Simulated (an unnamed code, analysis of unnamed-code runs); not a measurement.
# Migration in Be2C (Fm-3m): V_Be hop (3.1 Å), charge 0, part 2 of 3

Wanted: path and barrier of a jump of Be in Be2C (Fm-3m) at charge 0. The case: V_Be hop (3.1 Å), in a cell of 48 host atoms with 1 Be taken out.

unnamed code; plane-wave PAW DFT, PBE; nudged elastic band between two relaxed defect structures.

So far: The structure; Relaxation of the start point, charge 0; Relaxation of the end point, charge 0.

## 4. Nudged elastic band, charge 0

3 movable images are laid between the ends on straight lines. Each image feels the true force across the path and a spring force along it. The highest image is set to climb to the top of the path.

This step: plane-wave PAW DFT, PBE; nudged elastic band between two relaxed defect structures.

Contents of q0.neb/input.yaml:

```yaml
crystal:
  lattice:
    - [-4.32839412, 4.32839412, 4.32839412]
    - [4.32839412, -4.32839412, 4.32839412]
    - [4.32839412, 4.32839412, -4.32839412]
  atoms:
    - { symbol: Be, position: [0.00156694, -0.00141179, 0.25144717] }
    - { symbol: Be, position: [0.00149344, 0.25115832, -0.00123774] }
    - { symbol: Be, position: [-0.00646426, 0.49577951, 0.74131915] }
    - { symbol: Be, position: [-0.00657448, 0.74100098, 0.49595396] }
    - { symbol: Be, position: [0.24663263, -0.00404343, -0.00377335] }
    - { symbol: Be, position: [0.24610323, 0.24316945, 0.74125188] }
    - { symbol: Be, position: [0.24606022, 0.741024, 0.24332492] }
    - { symbol: Be, position: [0.49879625, -0.00645015, 0.74868206] }
    - { symbol: Be, position: [0.4913211, 0.24314113, 0.49598313] }
    - { symbol: Be, position: [0.49146064, 0.49579021, 0.2434399] }
    - { symbol: Be, position: [0.49872992, 0.74843868, -0.00621465] }
    - { symbol: Be, position: [0.74630403, -0.00405107, 0.49654646] }
    - { symbol: Be, position: [0.74888012, 0.25120422, 0.25140677] }
    - { symbol: Be, position: [0.74640087, 0.49624368, -0.0036805] }
    - { symbol: Be, position: [0.74389415, 0.74845183, 0.74863885] }
    - { symbol: Be, position: [0.00255794, 0.00272223, 0.75248741] }
    - { symbol: Be, position: [0.02442173, 0.27406988, 0.50301484] }
    - { symbol: Be, position: [0.02447856, 0.50280212, 0.27439355] }
    - { symbol: Be, position: [0.00258362, 0.75234044, 0.00300148] }
    - { symbol: Be, position: [0.25313649, -0.00124498, 0.50303031] }
    - { symbol: Be, position: [0.25311676, 0.27405028, 0.27430866] }
    - { symbol: Be, position: [0.2531491, 0.50279028, -0.00109186] }
    - { symbol: Be, position: [0.25267507, 0.73771507, 0.73794607] }
    - { symbol: Be, position: [0.50258226, 0.00275497, 0.25247571] }
    - { symbol: Be, position: [0.50263323, 0.25225802, 0.00297164] }
    - { symbol: Be, position: [0.48819589, 0.50238349, 0.73811086] }
    - { symbol: Be, position: [0.48805904, 0.73771795, 0.50257844] }
    - { symbol: Be, position: [0.75825198, 0.00793933, 0.00813881] }
    - { symbol: Be, position: [0.7530712, 0.2522297, 0.75251745] }
    - { symbol: Be, position: [0.74901844, 0.50278195, 0.50301134] }
    - { symbol: Be, position: [0.75309878, 0.75231142, 0.25247783] }
    - { symbol: C, position: [0.00076646, 0.0011961, 0.00146042] }
    - { symbol: C, position: [0.00154853, 0.25122011, 0.74878574] }
    - { symbol: C, position: [-0.01426471, 0.49908286, 0.49933101] }
    - { symbol: C, position: [0.00160526, 0.74853558, 0.25150239] }
    - { symbol: C, position: [0.24893119, -0.00415392, 0.74860082] }
    - { symbol: C, position: [0.24941322, 0.23545514, 0.4993087] }
    - { symbol: C, position: [0.24945969, 0.49909618, 0.23564029] }
    - { symbol: C, position: [0.24893786, 0.74839118, -0.00393475] }
    - { symbol: C, position: [0.49871297, -0.00413227, 0.49884055] }
    - { symbol: C, position: [0.49888857, 0.25123673, 0.25145663] }
    - { symbol: C, position: [0.49871069, 0.49859042, -0.00397599] }
    - { symbol: C, position: [0.51343291, 0.7630955, 0.76332057] }
    - { symbol: C, position: [0.75155814, 0.0011962, 0.25064554] }
    - { symbol: C, position: [0.75155744, 0.25043931, 0.00146116] }
    - { symbol: C, position: [0.74615001, 0.49861354, 0.7486064] }
    - { symbol: C, position: [0.74616896, 0.7483881, 0.49881212] }
basis:
  ecutwfc: 420
  xc_grid: 2
hamiltonian:
  xc: pbe
kpoints:
  mp_grid: { grid: [1, 1, 1] }
scf:
  occupations: { method: fermi_dirac, width: 0.01 }
  max_iter: 80
output:
  forces: true
neb:
  images: 3
  f_tol: 0.03
  climbing: true
  initial_path: linear
  max_iterations: 45
  order_check: false
  final_atoms:
    - { symbol: Be, position: [-0.00555119, -0.00834497, 0.23798045] }
    - { symbol: Be, position: [0.24707198, 0.49689665, 0.49056455] }
[... 4 atom lines left out ...]
    - { symbol: Be, position: [0.24715766, 0.74206403, 0.2454432] }
[... 9 atom lines left out ...]
    - { symbol: Be, position: [0.00155677, 0.2512734, 0.49570774] }
    - { symbol: Be, position: [0.00110632, 0.48622827, 0.23474553] }
[... 2 atom lines left out ...]
    - { symbol: Be, position: [0.23664668, 0.25087236, 0.2348976] }
[... 5 atom lines left out ...]
    - { symbol: Be, position: [0.50663145, 0.7563534, 0.50489067] }
    - { symbol: Be, position: [0.77274078, 0.02245128, -0.00022652] }
[... 3 atom lines left out ...]
    - { symbol: C, position: [-0.00219567, -0.01608059, -0.00391872] }
[... 1 atom line left out ...]
    - { symbol: C, position: [-0.00266868, 0.49688327, 0.4928266] }
[... 2 atom lines left out ...]
    - { symbol: C, position: [0.24714856, 0.24706083, 0.49279398] }
    - { symbol: C, position: [0.26192633, 0.51163898, 0.26022636] }
[... 6 atom lines left out ...]
    - { symbol: C, position: [0.73410485, 0.24755559, -0.00390434] }
[... 1 atom line left out ...]
    - { symbol: C, position: [0.74913452, 0.74964958, 0.49817272] }
```

Started as:

```
$ dft run input.yaml --threads 4 --pin off --max-ram 7536MiB --backend cpu --events-out ev --progress --plain --runs-dir out
```

Numbers of over 12 decimals in the logs are rounded to 6 here.

The program printed:

```text
[...]
Warning: neb: disabling space-group detection — the band's intermediate images generally break the endpoint symmetry, so no spatial operation reduces the k-mesh or symmetrises the density, except that a semilocal band can use its path's symmetry ahead of [...]
[...]
parallel-image band execution: 3 concurrent image workers
NEB image 0
Crystal: 47 atoms, lattice volume = 324.370 Å³
Basis set: ecut = 420 eV, 6363 PW (Γ), exchange–correlation on 108×108×108 points (8 copies of the dense FFT grid, shifted against one another)
Bands: 110, of which v1, the nominal top of the filled ones, is band 63 counted from 1 (62 counted from 0)
Symmetry: 1 space group operations
k-points: 1
[...]
SCF iter   1: F=—  HF=-6896.950190 eV  |F-HF|=—  |Δ(HF+E_count)|=         —  Δρ=1.01e-2  dr2=1.98e-1  ethr=1.77e-3  ⟨swp⟩=7.0  Hψ=625  notcnv=0  defer=24
[...]
SCF iter   7: F=-6896.883758 eV  HF=-6896.883758 eV  |F-HF|=1.76e-8  |Δ(HF+E_count)|=   4.13e-8  Δρ=3.29e-6  dr2=4.29e-8  ethr=7.94e-11  ⟨swp⟩=4.0  Hψ=301  notcnv=0
SCF 1 converged in 7 iterations: F = -6896.883758 eV  dr2 = 4.29e-8
[...]
NSCF: frozen V_eff on 1 k-points
NEB image 4
SCF iter   1: F=—  HF=-6896.950319 eV  |F-HF|=—  |Δ(HF+E_count)|=         —  Δρ=1.01e-2  dr2=1.98e-1  ethr=1.77e-3  ⟨swp⟩=7.0  Hψ=625  notcnv=0  defer=22
[...]
SCF iter   7: F=-6896.883719 eV  HF=-6896.883719 eV  |F-HF|=1.90e-8  |Δ(HF+E_count)|=   3.22e-8  Δρ=3.37e-6  dr2=4.58e-8  ethr=7.94e-11  ⟨swp⟩=4.0  Hψ=301  notcnv=0
SCF 2 converged in 7 iterations: F = -6896.883719 eV  dr2 = 4.58e-8
[...]
NEB end point (image 0): max|allowed force component| = 1.046e-2 eV/Å (the criterion of neb.relax_end_points is 1.000e-2)
NEB end point (image 4): max|allowed force component| = 1.278e-2 eV/Å (the criterion of neb.relax_end_points is 1.000e-2)
NEB image 1
SCF iter   1: F=—  HF=-6892.502575 eV  |F-HF|=—  |Δ(HF+E_count)|=         —  Δρ=1.04e-2  dr2=2.41e-1  ethr=1.77e-3  ⟨swp⟩=9.0  Hψ=697  notcnv=0  defer=16
[...]
SCF iter   7: F=-6892.415589 eV  HF=-6892.415589 eV  |F-HF|=1.52e-8  |Δ(HF+E_count)|=   6.55e-8  Δρ=5.16e-6  dr2=6.40e-8  ethr=7.94e-11  ⟨swp⟩=3.0  Hψ=306  notcnv=0
SCF 3 converged in 7 iterations: F = -6892.415589 eV  dr2 = 6.40e-8
NEB image 2
SCF iter   1: F=—  HF=-6883.661243 eV  |F-HF|=—  |Δ(HF+E_count)|=         —  Δρ=1.16e-2  dr2=4.18e-1  ethr=1.77e-3  ⟨swp⟩=10.0  Hψ=771  notcnv=0  defer=21
[...]
SCF iter   8: F=-6883.512583 eV  HF=-6883.512583 eV  |F-HF|=1.27e-8  |Δ(HF+E_count)|=   5.80e-8  Δρ=2.94e-6  dr2=3.55e-8  ethr=7.94e-11  ⟨swp⟩=4.0  Hψ=291  notcnv=0
SCF 4 converged in 8 iterations: F = -6883.512583 eV  dr2 = 3.55e-8
NEB image 3
SCF iter   1: F=—  HF=-6892.038532 eV  |F-HF|=—  |Δ(HF+E_count)|=         —  Δρ=1.03e-2  dr2=2.54e-1  ethr=1.77e-3  ⟨swp⟩=8.0  Hψ=703  notcnv=0  defer=19
[...]
SCF iter   8: F=-6891.954927 eV  HF=-6891.954927 eV  |F-HF|=3.05e-9  |Δ(HF+E_count)|=   1.35e-8  Δρ=2.18e-6  dr2=1.41e-8  ethr=7.94e-11  ⟨swp⟩=4.0  Hψ=287  notcnv=0
SCF 5 converged in 8 iterations: F = -6891.954927 eV  dr2 = 1.41e-8
NEB iter   1: max|band force component| = 3.342e1 eV/Å  barrier→ = 13.3712 eV  barrier← = 13.3711 eV  Δτ_max = 0.1982 Å  (37 SCF iters)
NEB image 1
[...]
iter 1 solved again at ethr=3.66e-4 eV; its pass at ethr=3.10e-3 eV (dr2=4.61e-1 eV) is discarded
[...]
SCF iter   8: F=-6894.272472 eV  HF=-6894.272472 eV  |F-HF|=5.23e-10  |Δ(HF+E_count)|=   3.93e-8  Δρ=2.88e-6  dr2=2.85e-8  ethr=7.94e-11  ⟨swp⟩=4.0  Hψ=299  notcnv=0
SCF 6 converged in 8 iterations: F = -6894.272472 eV  dr2 = 2.85e-8
NEB image 2
[...]
SCF iter   8: F=-6890.305393 eV  HF=-6890.305393 eV  |F-HF|=1.09e-9  |Δ(HF+E_count)|=   9.28e-8  Δρ=4.58e-6  dr2=7.01e-8  ethr=7.94e-11  ⟨swp⟩=4.0  Hψ=302  notcnv=0
SCF 7 converged in 8 iterations: F = -6890.305393 eV  dr2 = 7.01e-8
NEB image 3
[...]
SCF iter   8: F=-6894.045778 eV  HF=-6894.045778 eV  |F-HF|=5.58e-9  |Δ(HF+E_count)|=   3.61e-9  Δρ=2.34e-6  dr2=2.15e-8  ethr=7.94e-11  ⟨swp⟩=4.0  Hψ=261  notcnv=0
SCF 8 converged in 8 iterations: F = -6894.045778 eV  dr2 = 2.15e-8
NEB iter   2: max|band force component| = 1.269e1 eV/Å  barrier→ = 6.5784 eV  barrier← = 6.5783 eV  Δτ_max = 0.1955 Å  (24 SCF iters)
NEB image 1
[...]
SCF iter   8: F=-6895.202218 eV  HF=-6895.202218 eV  |F-HF|=3.05e-9  |Δ(HF+E_count)|=   2.88e-8  Δρ=1.87e-6  dr2=1.06e-8  ethr=7.94e-11  ⟨swp⟩=4.0  Hψ=279  notcnv=0
SCF 9 converged in 8 iterations: F = -6895.202218 eV  dr2 = 1.06e-8
NEB image 2
[...]
SCF iter   8: F=-6892.986454 eV  HF=-6892.986454 eV  |F-HF|=3.64e-9  |Δ(HF+E_count)|=   2.18e-8  Δρ=2.92e-6  dr2=2.75e-8  ethr=7.94e-11  ⟨swp⟩=4.0  Hψ=300  notcnv=0
SCF 10 converged in 8 iterations: F = -6892.986454 eV  dr2 = 2.75e-8
NEB image 3
[...]
SCF iter   8: F=-6895.042496 eV  HF=-6895.042496 eV  |F-HF|=2.43e-9  |Δ(HF+E_count)|=   7.61e-9  Δρ=1.79e-6  dr2=1.22e-8  ethr=7.94e-11  ⟨swp⟩=4.0  Hψ=259  notcnv=0
SCF 11 converged in 8 iterations: F = -6895.042496 eV  dr2 = 1.22e-8
NEB iter   3: max|band force component| = 6.395e0 eV/Å  barrier→ = 3.8973 eV  barrier← = 3.8973 eV  Δτ_max = 0.1008 Å  (24 SCF iters)
[... from here on, the SCF cycles and remarks between the steps are left out ...]
NEB iter   4: max|band force component| = 2.957e0 eV/Å  barrier→ = 3.2503 eV  barrier← = 3.2503 eV  Δτ_max = 0.0701 Å  (21 SCF iters)
NEB iter   5: max|band force component| = 1.345e0 eV/Å  barrier→ = 3.0223 eV  barrier← = 3.0223 eV  Δτ_max = 0.0642 Å  (20 SCF iters)
NEB iter   6: max|band force component| = 5.054e-1 eV/Å  barrier→ = 2.9201 eV  barrier← = 2.9200 eV  Δτ_max = 0.0461 Å  (20 SCF iters)
NEB iter   7: max|band force component| = 1.851e-1 eV/Å  barrier→ = 2.8811 eV  barrier← = 2.8810 eV  CI = image 2  Δτ_max = 0.1951 Å  (20 SCF iters)
NEB iter   8: max|band force component| = 2.352e0 eV/Å  barrier→ = 5.1177 eV  barrier← = 5.1177 eV  CI = image 1  Δτ_max = 0.0997 Å  (20 SCF iters)
NEB iter   9: max|band force component| = 2.655e0 eV/Å  barrier→ = 3.3316 eV  barrier← = 3.3315 eV  CI = image 1  Δτ_max = 0.1848 Å  (20 SCF iters)
NEB iter  10: max|band force component| = 1.405e0 eV/Å  barrier→ = 2.8342 eV  barrier← = 2.8342 eV  CI = image 2  Δτ_max = 0.1672 Å  (21 SCF iters)
NEB iter  11: max|band force component| = 1.983e-1 eV/Å  barrier→ = 2.8760 eV  barrier← = 2.8759 eV  CI = image 2  Δτ_max = 0.0076 Å  (20 SCF iters)
NEB iter  12: max|band force component| = 5.775e-2 eV/Å  barrier→ = 2.8749 eV  barrier← = 2.8748 eV  CI = image 2  Δτ_max = 0.0048 Å  (15 SCF iters)
NEB image 1
[...]
SCF iter   5: F=-6895.371559 eV  HF=-6895.371559 eV  |F-HF|=5.23e-8  |Δ(HF+E_count)|=   8.95e-8  Δρ=5.23e-6  dr2=9.28e-8  ethr=7.94e-11  ⟨swp⟩=2.0  Hψ=351  notcnv=0
SCF 39 converged in 5 iterations: F = -6895.371559 eV  dr2 = 9.28e-8
NEB image 2
[...]
SCF iter   5: F=-6894.009173 eV  HF=-6894.009173 eV  |F-HF|=1.42e-8  |Δ(HF+E_count)|=   3.50e-8  Δρ=2.41e-6  dr2=2.12e-8  ethr=7.94e-11  ⟨swp⟩=4.0  Hψ=259  notcnv=0
SCF 40 converged in 5 iterations: F = -6894.009173 eV  dr2 = 2.12e-8
NEB image 3
[...]
SCF iter   4: F=-6895.276008 eV  HF=-6895.276008 eV  |F-HF|=1.06e-8  |Δ(HF+E_count)|=   2.05e-7  Δρ=3.54e-6  dr2=3.25e-8  ethr=7.94e-11  ⟨swp⟩=3.0  Hψ=337  notcnv=0
SCF 41 converged in 4 iterations: F = -6895.276008 eV  dr2 = 3.25e-8
NEB image 1
[...]
NEB image 3
[...]
NEB image 2
[...]
the band table was solved once a step of the walk had ended and its energy, with any forces and stress, was formed, with the checks that follow a solve (467 applications of the Hamiltonian). They found nothing against the state; [...]
NEB iter  13: max|band force component| = 2.025e-2 eV/Å  barrier→ = 2.8746 eV  barrier← = 2.8745 eV  CI = image 2  Δτ_max = 0.0000 Å  (14 SCF iters)
SCF converged after 5 iterations
Free energy (F): -6894.009173 eV
[...]
Internal energy: -6894.009166 eV  (E = F + TS)
E sigma→0 (E₀):  -6894.009169 eV
Entropy (-TS):   -0.000007 eV (-0.000 meV/atom)
Fermi energy:    9.437511 eV
[...]
--- Forces (eV/Å), atoms counted from 1 ---
  atom   1  Be    -0.00305899     0.00204323    -0.00282582
  atom   2  Be    -0.00077713    -0.00041246     0.00009849
  [... 14 atoms left out ...]
  atom  17  Be     0.00150944     0.00145127     0.00183029
  atom  18  Be    -0.00300140     0.00304253     0.00309922
  [... 2 atoms left out ...]
  atom  21  Be     0.00292870    -0.00286707     0.00293177
  [... 5 atoms left out ...]
  atom  27  Be    -0.00035967    -0.00032534    -0.00379359
  [... 4 atoms left out ...]
  atom  32  C      0.00251485    -0.00046457     0.00029078
  [... 1 atom left out ...]
  atom  34  C     -0.00113465    -0.00162549    -0.00041264
  [... 2 atoms left out ...]
  atom  37  C     -0.00166911    -0.00137681    -0.00034986
  atom  38  C     -0.00059347    -0.00078473     0.00050182
  [... 6 atoms left out ...]
  atom  45  C     -0.00048934     0.00228395     0.00023316
  [... 2 atoms left out ...]
  max |Σ_I F_I| component: 3.86e-5 eV/Å
--- Band table (eV) ---
[...]
this run last wrote the band of iteration 13 to <dir>
--- NEB band (5 images, 13 band iterations, 276 SCF iterations) ---
  forward barrier  = 2.874585 eV
  backward barrier = 2.874546 eV
  lagrangian_above_aufbau_ev (what the smearing adds, to first order; not taken off the barriers): saddle image -0.000001 eV, end points -0.000002 and -0.000002 eV
  climbing image's point = of an order that was not read
  energies are F+E_penalty+E_count in eV, relative to image 0
  image     s (Å)  Δ vs image 0  max|band force component| (eV/Å)
      0    0.0000      0.000000                                 —
      1    0.9352      1.512199                          2.025e-2
  *   2    1.8705      2.874585                          4.632e-3
      3    2.7655      1.607750                          4.879e-3
      4    3.6606      0.000039                                 —
  climbing-image geometry (image 2):
  cell:  # Å, volume = 324.3698 Å³
    - [-4.32839412, 4.32839412, 4.32839412]
    - [4.32839412, -4.32839412, 4.32839412]
    - [4.32839412, 4.32839412, -4.32839412]
  atoms:
    - { symbol: Be, position: [-0.000364, -0.006948, 0.248374] }
    - { symbol: Be, position: [0.045528, 0.295242, 0.248408] }
    - { symbol: Be, position: [-0.003385, 0.495797, 0.743211] }
    - { symbol: Be, position: [-0.002476, 0.752812, 0.504986] }
    - { symbol: Be, position: [0.246504, -0.009504, -0.008321] }
    - { symbol: Be, position: [0.246094, 0.246318, 0.743212] }
    - { symbol: Be, position: [0.253704, 0.743902, 0.248476] }
    - { symbol: Be, position: [0.501799, 0.001040, 0.753665] }
    - { symbol: Be, position: [0.503105, 0.247226, 0.504984] }
    - { symbol: Be, position: [0.494200, 0.503408, 0.248476] }
    - { symbol: Be, position: [0.496544, 0.746247, -0.005738] }
    - { symbol: Be, position: [0.750641, 0.000344, 0.502559] }
    - { symbol: Be, position: [0.743342, 0.249336, 0.248374] }
    - { symbol: Be, position: [0.740792, 0.496208, -0.008323] }
    - { symbol: Be, position: [0.751336, 0.751500, 0.753664] }
    - { symbol: Be, position: [0.005225, 0.024469, 0.769477] }
    - { symbol: Be, position: [0.015603, 0.265304, 0.504198] }
    - { symbol: Be, position: [0.002421, 0.522950, 0.247760] }
    - { symbol: Be, position: [0.003151, 0.750553, -0.001019] }
    - { symbol: Be, position: [0.252267, -0.000315, 0.497216] }
    - { symbol: Be, position: [0.273240, 0.252131, 0.247760] }
    - { symbol: Be, position: [0.239729, 0.489433, -0.008038] }
    - { symbol: Be, position: [0.253424, 0.733140, 0.726324] }
    - { symbol: Be, position: [0.502558, -0.000791, 0.248095] }
    - { symbol: Be, position: [0.500850, 0.252854, -0.001017] }
    - { symbol: Be, position: [0.483434, 0.503127, 0.726322] }
    - { symbol: Be, position: [0.495828, 0.745532, 0.504208] }
    - { symbol: Be, position: [0.759613, 0.009314, -0.008123] }
    - { symbol: Be, position: [0.774764, 0.254929, 0.769476] }
    - { symbol: Be, position: [0.749980, 0.501969, 0.497214] }
    - { symbol: Be, position: [0.749506, 0.752262, 0.248095] }
    - { symbol: C, position: [0.005722, -0.002503, 0.007449] }
    - { symbol: C, position: [0.002268, 0.251971, 0.735201] }
    - { symbol: C, position: [-0.011348, 0.496193, 0.489099] }
    - { symbol: C, position: [-0.000525, 0.751104, 0.248187] }
    - { symbol: C, position: [0.251525, 0.001241, 0.748174] }
    - { symbol: C, position: [0.246494, 0.238355, 0.489106] }
    - { symbol: C, position: [0.252061, 0.501763, 0.248356] }
    - { symbol: C, position: [0.248263, 0.744419, -0.004409] }
    - { symbol: C, position: [0.500985, -0.002762, 0.501076] }
    - { symbol: C, position: [0.501396, 0.249176, 0.248187] }
    - { symbol: C, position: [0.494718, 0.497965, -0.004410] }
    - { symbol: C, position: [0.515409, 0.765112, 0.761340] }
    - { symbol: C, position: [0.751585, 0.001288, 0.248237] }
    - { symbol: C, position: [0.747800, 0.255428, 0.007456] }
    - { symbol: C, position: [0.751539, 0.501225, 0.748173] }
    - { symbol: C, position: [0.747537, 0.750688, 0.501077] }
```

Elapsed: 57 s, on 4 threads of Arm Neoverse V1, shared host; peak memory 0.85 GiB.

In the SCF lines HF is the Harris–Foulkes energy and dr2 the Hartree energy of the density residual, in eV; the loop may stop once dr2 is under the threshold and the program's other checks hold. Hψ counts applications of the Hamiltonian.

The path, image by image:

```csv
image,path (Å),energy (eV),"Be2: x, y, z (Å)"
0,0.000,0.0000,"1.075, -1.086, 1.099"
1,0.935,1.5122,"1.566, -0.595, 0.705"
2,1.870,2.8746,"2.156, -0.006, 0.400"
3,2.766,1.6078,"2.721, 0.559, 0.685"
4,3.661,0.0000,"3.205, 1.042, 1.097"
```

Read from the output:

```
free energy      : -6894.0092 eV
barrier forward  : 2.875 eV
barrier backward : 2.875 eV
end less start   : 3.90e-5 eV
hop length       : 3.010 Å
```

Track of the atom that was set to move:

```
image  x (Å)   y (Å)  z (Å)  nearest neighbour  distance (Å)
    0  1.075  -1.086  1.099                  C         1.833
    1  1.566  -0.595  0.705                  C         1.706
    2  2.156  -0.006    0.4                  C         1.788
    3  2.721   0.559  0.685                  C         1.707
    4  3.205   1.042  1.097                  C         1.804
```

The band met its tolerance of 0.03 eV/Å after 13 iterations, with image 2 on top (the start counts as 0). Be2, which moves farthest between the ends, has 4 C at 1.83 to 1.88 Å nearest at the start and 1 C at 1.79 Å and 2 Be at 1.84 Å at the top.

[end of part 2 of 3]

[Logs are printed without paths, hosts, clocks, repeated set-up lines and the standing remarks that a program may print on its own settings, such as how far it seeks lower states.]

[Hosts, paths, dates, database ids (printed as entryN), source tags and the programs' standing remarks are cut or masked in the printed files.]
